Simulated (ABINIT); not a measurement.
# Beyond one shot: KBr (Fm-3m), part 2 of 4

How far does self-consistency move the gap of KBr (Fm-3m)?

ABINIT 10.8.3; LDA and many-body steps on it, plane waves. Known limits of the many-body steps: not at the basis limit; no spin-orbit coupling.

So far. Step 4 (G0W0): The gap on the mesh goes from 4.03 eV to 6.69 eV, a correction of +2.66 eV. Step 5 (QSGW, cycle 1): Against G0W0 in ABINIT (4×4×4 mesh, 62 bands, screening to 108.8 eV, Godby-Needs plasmon pole), the gap moves by +0.531 eV.

### Step 6. Screening, 4×4×4 mesh, 62 bands, screening to 108.8 eV

This step: RPA screening on LDA, plane waves, norm-conserving pseudopotentials.

The input, run.abi:

```
acell 3*1.0 Angstrom
rprim 
  0.000000000000 3.300000000000 3.300000000000
  3.300000000000 0.000000000000 3.300000000000
  3.300000000000 3.300000000000 0.000000000000
ntypat 2
znucl 19 35
natom 2
typat 1 2
xred 
  0.000000000000 0.000000000000 0.000000000000
  0.500000000000 0.500000000000 0.500000000000
pp_dirpath "pseudos"
pseudos "K.upf, Br.upf"
ecut 32
ngkpt 4 4 4
nshiftk 1
shiftk 0 0 0
kptopt 1
chksymbreak 0
istwfk *1
occopt 1
irdwfk 1
optdriver 3
nband 62
ecuteps 4
inclvkb 2
awtr 1
symchi 1
gwcalctyp 28
mbpt_sciss 3.398 eV
nqptdm 1
qptdm 
  0 0 0
indata_prefix "in"
outdata_prefix "out"
tmpdata_prefix "tmp"
```

Run with:

```
$ OMP_NUM_THREADS=1 mpirun -n 4 abinit run.abi > log
```

Log:

```text
.Version 10.8.3 of ABINIT. v10.8.2 released Aug 2026.

 Symmetries : space group Fm -3 m (#225); Bravais cF (face-center cubic)
[... echo of the input left out ...]
== DATASET  1 ==================================================================
-   mpi_nproc: 4, omp_nthreads: 1 (-1 if OMP is not activated)

--- !DatasetInfo
iteration_state: {dtset: 1, }
dimensions: {natom: 2, nkpt: 8, mband: 62, nsppol: 1, nspinor: 1, nspden: 1, mpw: 4279, }
cutoff_energies: {ecut:  32.0, pawecutdg:  -1.0, }
electrons: {nelect:   1.60000000E+01, charge:   0.00000000E+00, occopt:   1.00000000E+00, tsmear:   1.00000000E-02, }

 SCREENING: Calculation of the susceptibility and dielectric matrices

 Based on a program developped by R.W. Godby, V. Olevano, G. Onida, and L. Reining.
 Incorporated in ABINIT by V. Olevano, G.-M. Rignanese, and M. Torrent.
.Using double precision arithmetic ; gwpc =  8

[... cell and pseudopotentials left out ...]
--------------------------------------------------------------------------------

 ==== K-mesh for the wavefunctions ====
 Number of points in the irreducible wedge :     8
[... list of points left out ...]
 Together with 48 symmetry operations and time-reversal symmetry
 yields    64 points in the full Brillouin Zone.

 ==== Q-mesh for the screening function ====
 Number of points in the irreducible wedge :     8
[... list of points left out ...]
 Together with 48 symmetry operations and time-reversal symmetry
 yields    64 points in the full Brillouin Zone.

 setmesh: FFT mesh size selected  =    30x   30x   30
          total number of points  =        27000

 vcoul_init : cutoff-mode = AUXILIARY_FUNCTION
 q-points for optical limit:   1
     1)      0.000010    0.000020    0.000030

 Dielectric matrix will be calculated only for some
 selected q points provided by the user through the input variables
 nqptdm and qptdm

- screening: taking advantage of time-reversal symmetry
- Maximum band index for partially occupied states nbvw = 8
- Remaining bands to be divided among processors   nbcw = 54
- Number of bands treated by each node ~13

 rdqps: reading QP wavefunctions of the previous step
        looking for file in_QPS
 file not found, 1st iteration initialized with KS eigenelements

 screening : performing a first self-consistency
 update of the energies in W by a scissor operator
 applying a scissor operator of [eV] :   3.398

 Number of electrons calculated from density =   16.0000; Expected =   16.0000
 average of density, n =  0.032988
 r_s =    1.9343
 omega_plasma =   17.5199 [eV]

 calculating chi0 at frequencies [eV] :
  1    0.000000E+00    0.000000E+00
  2    0.000000E+00    1.751989E+01

--------------------------------------------------------------------------------
  q-point number  1        q = ( 0.000000, 0.000000, 0.000000) [r.l.u.]
--------------------------------------------------------------------------------
[... chi0 elements left out ...]
 For q-point:  0.000010 0.000020 0.000030
  dielectric constant =   2.1164
  dielectric constant without local fields =   2.4336

  Average fulfillment of the sum rule on Im[epsilon] for q-point    1 :     72.97  [%]
[... wings left out ...]
== END DATASET(S) ==============================================================
================================================================================

 -outvars: echo values of variables after computation  --------
           etotal      0.0000000000E+00
            nband          62
             nkpt           8
          spgroup         225
 [... the other variables as echoed above ...]

 Calculation completed.
```

The job ended after 3.5 s (4 MPI ranks of Arm Neoverse V2, shared host; peak memory 0.63 GiB; 14 s of CPU time).

This step gave:

| Item | Value |
| --- | --- |
| ε∞ with local fields, on this mesh, along the program's q direction | 2.116 |
| the same without local fields | 2.434 |
| plasma frequency | 17.52 eV |
| plane waves in the screening matrix | 169 |

This screening uses the functional's bands under a rigid shift, the mean opening of the cycle before.

### Step 7. Screening, 4×4×4 mesh, 62 bands, screening to 108.8 eV

This step: RPA screening on LDA from quasiparticle energies and orbitals, plane waves, norm-conserving pseudopotentials.

Edit run.abi of step 6 so:

```diff
@@ -29,7 +29,13 @@
 symchi 1
+irdqps 1
 gwcalctyp 28
-mbpt_sciss 3.398 eV
-nqptdm 1
+nqptdm 7
 qptdm 
-  0 0 0
+  0.2500000000 0.0000000000 0.0000000000
+  0.5000000000 0.0000000000 0.0000000000
+  0.2500000000 0.2500000000 0.0000000000
+  0.5000000000 0.2500000000 0.0000000000
+  -0.2500000000 0.2500000000 0.0000000000
+  0.5000000000 0.5000000000 0.0000000000
+  -0.2500000000 0.5000000000 0.2500000000
 indata_prefix "in"
```

The input, mrgscr.stdin:

```
2
merged
q0_SCR
out_SCR
1
```

Run with:

```
$ OMP_NUM_THREADS=1 mpirun -n 4 abinit run.abi > log; mrgscr < mrgscr.stdin
```

Log:

```text
.Version 10.8.3 of ABINIT. v10.8.2 released Aug 2026.

 Symmetries : space group Fm -3 m (#225); Bravais cF (face-center cubic)
[... echo of the input left out ...]
== DATASET  1 ==================================================================
-   mpi_nproc: 4, omp_nthreads: 1 (-1 if OMP is not activated)

--- !DatasetInfo
iteration_state: {dtset: 1, }
dimensions: {natom: 2, nkpt: 8, mband: 62, nsppol: 1, nspinor: 1, nspden: 1, mpw: 4279, }
cutoff_energies: {ecut:  32.0, pawecutdg:  -1.0, }
[...]
q-point number  1        q = ( 0.250000, 0.000000, 0.000000) [r.l.u.]
--------------------------------------------------------------------------------
[... chi0 elements left out ...]
  Average fulfillment of the sum rule on Im[epsilon] for q-point    2 :     94.96  [%]

--------------------------------------------------------------------------------
  q-point number  2        q = ( 0.500000, 0.000000, 0.000000) [r.l.u.]
--------------------------------------------------------------------------------
[... chi0 elements left out ...]
  Average fulfillment of the sum rule on Im[epsilon] for q-point    3 :     84.83  [%]

 [... 5 further q-points ...]
```

It took 8.8 s on 4 MPI ranks; peak memory 0.65 GiB; 35 s of CPU time.

This step gave:

* plasma frequency: 17.52 eV
* plane waves in the screening matrix: 169

This screening reads the quasiparticle levels of the cycle before.

### Step 8. QSGW, cycle 2

The corrected levels of the last cycle go back in.

This step: QSGW on LDA, plane waves, norm-conserving pseudopotentials.

Edit run.abi of step 7 so:

```diff
@@ -23,12 +23,10 @@
 irdwfk 1
-optdriver 3
+optdriver 4
 nband 62
-ecuteps 4
-inclvkb 2
-awtr 1
-symchi 1
-irdqps 1
 gwcalctyp 28
-nqptdm 7
-qptdm 
+ecutsigx 32
+symsigma 0
+nkptgw 8
+kptgw 
+  0.0000000000 0.0000000000 0.0000000000
   0.2500000000 0.0000000000 0.0000000000
@@ -40,2 +38,16 @@
   -0.2500000000 0.5000000000 0.2500000000
+bdgw 
+  1 15
+  1 15
+  1 15
+  1 15
+  1 15
+  1 15
+  1 15
+  1 15
+ecuteps 4
+irdscr 1
+ppmodel 1
+irdqps 1
+rhoqpmix 0.3
 indata_prefix "in"
```

Run with:

```
$ OMP_NUM_THREADS=1 mpirun -n 4 abinit run.abi > log
```

Log:

```text
.Version 10.8.3 of ABINIT. v10.8.2 released Aug 2026.

 Symmetries : space group Fm -3 m (#225); Bravais cF (face-center cubic)
[... echo of the input left out ...]
== DATASET  1 ==================================================================
-   mpi_nproc: 4, omp_nthreads: 1 (-1 if OMP is not activated)

--- !DatasetInfo
iteration_state: {dtset: 1, }
dimensions: {natom: 2, nkpt: 8, mband: 62, nsppol: 1, nspinor: 1, nspden: 1, mpw: 4279, }
cutoff_energies: {ecut:  32.0, pawecutdg:  -1.0, }
[...]
.  kptgw no:  3; Maximum DeltaE = (  -6.894   0.003) for band index:  1
[...]
.  kptgw no:  7; Maximum DeltaE = (  -7.446   0.009) for band index:  1
.  kptgw no:  8; Maximum DeltaE = (  -7.467  -0.010) for band index:  1

== END DATASET(S) ==============================================================
================================================================================

 -outvars: echo values of variables after computation  --------
           etotal      0.0000000000E+00
            nband          62
             nkpt           8
          spgroup         225
 [... the other variables as echoed above ...]

 Calculation completed.
```

The job ended after 84 s (4 MPI ranks; peak memory 1.4 GiB; 5.6 min of CPU time).

Numbers from this step:

| Quantity | Value |
| --- | --- |
| quasiparticle gap on the mesh | 7.795 eV |
| gap of the density functional on the mesh | 4.032 eV |
| k of the valence top | 0, 0, 0 |
| k of the conduction bottom | 0, 0, 0 |
| least direct quasiparticle gap on the computed points | 7.795 eV |

Against the cycle before, the gap moves by +0.577 eV.

### Step 9. Screening, 4×4×4 mesh, 62 bands, screening to 108.8 eV

This step: RPA screening on LDA, plane waves, norm-conserving pseudopotentials.

The input, run.abi:

```
acell 3*1.0 Angstrom
rprim 
  0.000000000000 3.300000000000 3.300000000000
  3.300000000000 0.000000000000 3.300000000000
  3.300000000000 3.300000000000 0.000000000000
ntypat 2
znucl 19 35
natom 2
typat 1 2
xred 
  0.000000000000 0.000000000000 0.000000000000
  0.500000000000 0.500000000000 0.500000000000
pp_dirpath "pseudos"
pseudos "K.upf, Br.upf"
ecut 32
ngkpt 4 4 4
nshiftk 1
shiftk 0 0 0
kptopt 1
chksymbreak 0
istwfk *1
occopt 1
irdwfk 1
optdriver 3
nband 62
ecuteps 4
inclvkb 2
awtr 1
symchi 1
gwcalctyp 28
mbpt_sciss 3.960 eV
nqptdm 1
qptdm 
  0 0 0
indata_prefix "in"
outdata_prefix "out"
tmpdata_prefix "tmp"
```

Log:

```text
.Version 10.8.3 of ABINIT. v10.8.2 released Aug 2026.

 Symmetries : space group Fm -3 m (#225); Bravais cF (face-center cubic)
[... echo of the input left out ...]
== DATASET  1 ==================================================================
-   mpi_nproc: 4, omp_nthreads: 1 (-1 if OMP is not activated)

--- !DatasetInfo
iteration_state: {dtset: 1, }
dimensions: {natom: 2, nkpt: 8, mband: 62, nsppol: 1, nspinor: 1, nspden: 1, mpw: 4279, }
cutoff_energies: {ecut:  32.0, pawecutdg:  -1.0, }
[...]
[... chi0 elements left out ...]
 For q-point:  0.000010 0.000020 0.000030
  dielectric constant =   2.0738
  dielectric constant without local fields =   2.3723

  Average fulfillment of the sum rule on Im[epsilon] for q-point    1 :     74.43  [%]
[... wings left out ...]
== END DATASET(S) ==============================================================
================================================================================

 -outvars: echo values of variables after computation  --------
           etotal      0.0000000000E+00
            nband          62
             nkpt           8
          spgroup         225
 [... the other variables as echoed above ...]

 Calculation completed.
```

The job ended after 3.4 s (4 MPI ranks; peak memory 0.65 GiB; 13 s of CPU time).

Numbers from this step:

| Property | Result |
| --- | --- |
| ε∞ with local fields, on this mesh, along the program's q direction | 2.074 |
| the same without local fields | 2.372 |
| plasma frequency | 17.52 eV |
| plane waves in the screening matrix | 169 |

This screening uses the functional's bands under a rigid shift, the mean opening of the cycle before.

### Step 10. Screening, 4×4×4 mesh, 62 bands, screening to 108.8 eV

This step: RPA screening on LDA from quasiparticle energies and orbitals, plane waves, norm-conserving pseudopotentials.

Edit run.abi of step 9 so:

```diff
@@ -29,7 +29,13 @@
 symchi 1
+irdqps 1
 gwcalctyp 28
-mbpt_sciss 3.960 eV
-nqptdm 1
+nqptdm 7
 qptdm 
-  0 0 0
+  0.2500000000 0.0000000000 0.0000000000
+  0.5000000000 0.0000000000 0.0000000000
+  0.2500000000 0.2500000000 0.0000000000
+  0.5000000000 0.2500000000 0.0000000000
+  -0.2500000000 0.2500000000 0.0000000000
+  0.5000000000 0.5000000000 0.0000000000
+  -0.2500000000 0.5000000000 0.2500000000
 indata_prefix "in"
```

mrgscr.stdin is that of step 7.

Run with:

```
$ OMP_NUM_THREADS=1 mpirun -n 4 abinit run.abi > log; mrgscr < mrgscr.stdin
```

Log:

```text
.Version 10.8.3 of ABINIT. v10.8.2 released Aug 2026.

 Symmetries : space group Fm -3 m (#225); Bravais cF (face-center cubic)
[... echo of the input left out ...]
== DATASET  1 ==================================================================
-   mpi_nproc: 4, omp_nthreads: 1 (-1 if OMP is not activated)

--- !DatasetInfo
iteration_state: {dtset: 1, }
dimensions: {natom: 2, nkpt: 8, mband: 62, nsppol: 1, nspinor: 1, nspden: 1, mpw: 4279, }
cutoff_energies: {ecut:  32.0, pawecutdg:  -1.0, }
[...]
q-point number  1        q = ( 0.250000, 0.000000, 0.000000) [r.l.u.]
--------------------------------------------------------------------------------
[... chi0 elements left out ...]
  Average fulfillment of the sum rule on Im[epsilon] for q-point    2 :     96.75  [%]

--------------------------------------------------------------------------------
  q-point number  2        q = ( 0.500000, 0.000000, 0.000000) [r.l.u.]
--------------------------------------------------------------------------------
[... chi0 elements left out ...]
  Average fulfillment of the sum rule on Im[epsilon] for q-point    3 :     86.66  [%]

 [... 5 further q-points ...]
```

The job ended after 8.7 s (4 MPI ranks; peak memory 0.66 GiB).

Numbers from this step:

| Quantity | Value |
| --- | --- |
| plasma frequency | 17.52 eV |
| plane waves in the screening matrix | 169 |

This screening reads the quasiparticle levels of the cycle before.

### Step 11. QSGW, cycle 3

This step: QSGW on LDA, plane waves, norm-conserving pseudopotentials.

Edit run.abi of step 10 so:

```diff
@@ -23,12 +23,10 @@
 irdwfk 1
-optdriver 3
+optdriver 4
 nband 62
-ecuteps 4
-inclvkb 2
-awtr 1
-symchi 1
-irdqps 1
 gwcalctyp 28
-nqptdm 7
-qptdm 
+ecutsigx 32
+symsigma 0
+nkptgw 8
+kptgw 
+  0.0000000000 0.0000000000 0.0000000000
   0.2500000000 0.0000000000 0.0000000000
@@ -40,2 +38,16 @@
   -0.2500000000 0.5000000000 0.2500000000
+bdgw 
+  1 15
+  1 15
+  1 15
+  1 15
+  1 15
+  1 15
+  1 15
+  1 15
+ecuteps 4
+irdscr 1
+ppmodel 1
+irdqps 1
+rhoqpmix 0.3
 indata_prefix "in"
```

Run with:

```
$ OMP_NUM_THREADS=1 mpirun -n 4 abinit run.abi > log
```

Log:

```text
.Version 10.8.3 of ABINIT. v10.8.2 released Aug 2026.

 Symmetries : space group Fm -3 m (#225); Bravais cF (face-center cubic)
[... echo of the input left out ...]
== DATASET  1 ==================================================================
-   mpi_nproc: 4, omp_nthreads: 1 (-1 if OMP is not activated)

--- !DatasetInfo
iteration_state: {dtset: 1, }
dimensions: {natom: 2, nkpt: 8, mband: 62, nsppol: 1, nspinor: 1, nspden: 1, mpw: 4279, }
cutoff_energies: {ecut:  32.0, pawecutdg:  -1.0, }
[...]
.  kptgw no:  3; Maximum DeltaE = (   1.444  -0.845) for band index:  1
[...]
.  kptgw no:  7; Maximum DeltaE = (   1.845  -0.777) for band index:  1
.  kptgw no:  8; Maximum DeltaE = (   1.777  -0.708) for band index:  1

== END DATASET(S) ==============================================================
================================================================================

 -outvars: echo values of variables after computation  --------
           etotal      0.0000000000E+00
            nband          62
             nkpt           8
          spgroup         225
 [... the other variables as echoed above ...]

 Calculation completed.
```

The job ended after 85 s (4 MPI ranks; peak memory 1.4 GiB).

This step gave:

```yaml
quasiparticle_gap_on_the_mesh: 7.935 eV
gap_of_the_density_functional_on_the_mesh: 4.032 eV
k_of_the_valence_top: 0, 0, 0
k_of_the_conduction_bottom: 0, 0, 0
least_direct_quasiparticle_gap_on_the_computed_points: 7.935 eV
```

Against the cycle before, the gap moves by +0.140 eV.

### Step 12. Screening, 4×4×4 mesh, 62 bands, screening to 108.8 eV

This step: RPA screening on LDA, plane waves, norm-conserving pseudopotentials.

The input, run.abi:

```
acell 3*1.0 Angstrom
rprim 
  0.000000000000 3.300000000000 3.300000000000
  3.300000000000 0.000000000000 3.300000000000
  3.300000000000 3.300000000000 0.000000000000
ntypat 2
znucl 19 35
natom 2
typat 1 2
xred 
  0.000000000000 0.000000000000 0.000000000000
  0.500000000000 0.500000000000 0.500000000000
pp_dirpath "pseudos"
pseudos "K.upf, Br.upf"
ecut 32
ngkpt 4 4 4
nshiftk 1
shiftk 0 0 0
kptopt 1
chksymbreak 0
istwfk *1
occopt 1
irdwfk 1
optdriver 3
nband 62
ecuteps 4
inclvkb 2
awtr 1
symchi 1
gwcalctyp 28
mbpt_sciss 4.088 eV
nqptdm 1
qptdm 
  0 0 0
indata_prefix "in"
outdata_prefix "out"
tmpdata_prefix "tmp"
```

Log:

```text
.Version 10.8.3 of ABINIT. v10.8.2 released Aug 2026.

 Symmetries : space group Fm -3 m (#225); Bravais cF (face-center cubic)
[... echo of the input left out ...]
== DATASET  1 ==================================================================
-   mpi_nproc: 4, omp_nthreads: 1 (-1 if OMP is not activated)

--- !DatasetInfo
iteration_state: {dtset: 1, }
dimensions: {natom: 2, nkpt: 8, mband: 62, nsppol: 1, nspinor: 1, nspden: 1, mpw: 4279, }
cutoff_energies: {ecut:  32.0, pawecutdg:  -1.0, }
[...]
[... chi0 elements left out ...]
 For q-point:  0.000010 0.000020 0.000030
  dielectric constant =   2.0646
  dielectric constant without local fields =   2.3592

  Average fulfillment of the sum rule on Im[epsilon] for q-point    1 :     74.76  [%]
[... wings left out ...]
== END DATASET(S) ==============================================================
================================================================================

 -outvars: echo values of variables after computation  --------
           etotal      0.0000000000E+00
            nband          62
             nkpt           8
          spgroup         225
 [... the other variables as echoed above ...]

 Calculation completed.
```

Wall time 3.5 s (4 MPI ranks); peak memory 0.64 GiB.

Numbers from this step:

* ε∞ with local fields, on this mesh, along the program's q direction: 2.065
* the same without local fields: 2.359
* plasma frequency: 17.52 eV
* plane waves in the screening matrix: 169

This screening uses the functional's bands under a rigid shift, the mean opening of the cycle before.

### Step 13. Screening, 4×4×4 mesh, 62 bands, screening to 108.8 eV

This step: RPA screening on LDA from quasiparticle energies and orbitals, plane waves, norm-conserving pseudopotentials.

Edit run.abi of step 12 so:

```diff
@@ -29,7 +29,13 @@
 symchi 1
+irdqps 1
 gwcalctyp 28
-mbpt_sciss 4.088 eV
-nqptdm 1
+nqptdm 7
 qptdm 
-  0 0 0
+  0.2500000000 0.0000000000 0.0000000000
+  0.5000000000 0.0000000000 0.0000000000
+  0.2500000000 0.2500000000 0.0000000000
+  0.5000000000 0.2500000000 0.0000000000
+  -0.2500000000 0.2500000000 0.0000000000
+  0.5000000000 0.5000000000 0.0000000000
+  -0.2500000000 0.5000000000 0.2500000000
 indata_prefix "in"
```

mrgscr.stdin is that of step 10.

Run with:

```
$ OMP_NUM_THREADS=1 mpirun -n 4 abinit run.abi > log; mrgscr < mrgscr.stdin
```

Log:

```text
.Version 10.8.3 of ABINIT. v10.8.2 released Aug 2026.

 Symmetries : space group Fm -3 m (#225); Bravais cF (face-center cubic)
[... echo of the input left out ...]
== DATASET  1 ==================================================================
-   mpi_nproc: 4, omp_nthreads: 1 (-1 if OMP is not activated)

--- !DatasetInfo
iteration_state: {dtset: 1, }
dimensions: {natom: 2, nkpt: 8, mband: 62, nsppol: 1, nspinor: 1, nspden: 1, mpw: 4279, }
cutoff_energies: {ecut:  32.0, pawecutdg:  -1.0, }
[...]
q-point number  1        q = ( 0.250000, 0.000000, 0.000000) [r.l.u.]
--------------------------------------------------------------------------------
[... chi0 elements left out ...]
  Average fulfillment of the sum rule on Im[epsilon] for q-point    2 :     97.07  [%]

--------------------------------------------------------------------------------
  q-point number  2        q = ( 0.500000, 0.000000, 0.000000) [r.l.u.]
--------------------------------------------------------------------------------
[... chi0 elements left out ...]
  Average fulfillment of the sum rule on Im[epsilon] for q-point    3 :     86.81  [%]

 [... 5 further q-points ...]
```

Wall time 8.8 s (4 MPI ranks); peak memory 0.65 GiB; 35 s of CPU time.

This step gave:

| Quantity | Value |
| --- | --- |
| plasma frequency | 17.52 eV |
| plane waves in the screening matrix | 169 |

This screening reads the quasiparticle levels of the cycle before.

[end of part 2 of 4]

[Paths, hosts, dates, memory and timing lines, banners, echoed tables and standing remarks are left out of the program output.]

[Logs are printed without paths, hosts, clocks, repeated set-up lines and the standing remarks that a program may print on its own settings, such as how far it seeks lower states.]

[Runs of the session that timed out or met a known fault of the program may be left out.]

[Hosts, paths, dates, database ids (printed as entryN), source tags and the programs' standing remarks are cut or masked in the printed files.]

[G0W0 gaps are taken among the corrected bands and points alone; a level outside them can change the order at an edge.]

[Where the unnamed code stands beside ABINIT at settings called matched, ABINIT's density can come from a denser mesh and the files from another edition; pairs whose starting gaps differed by over 0.03 eV were left out, so agreement reads better than it is.]
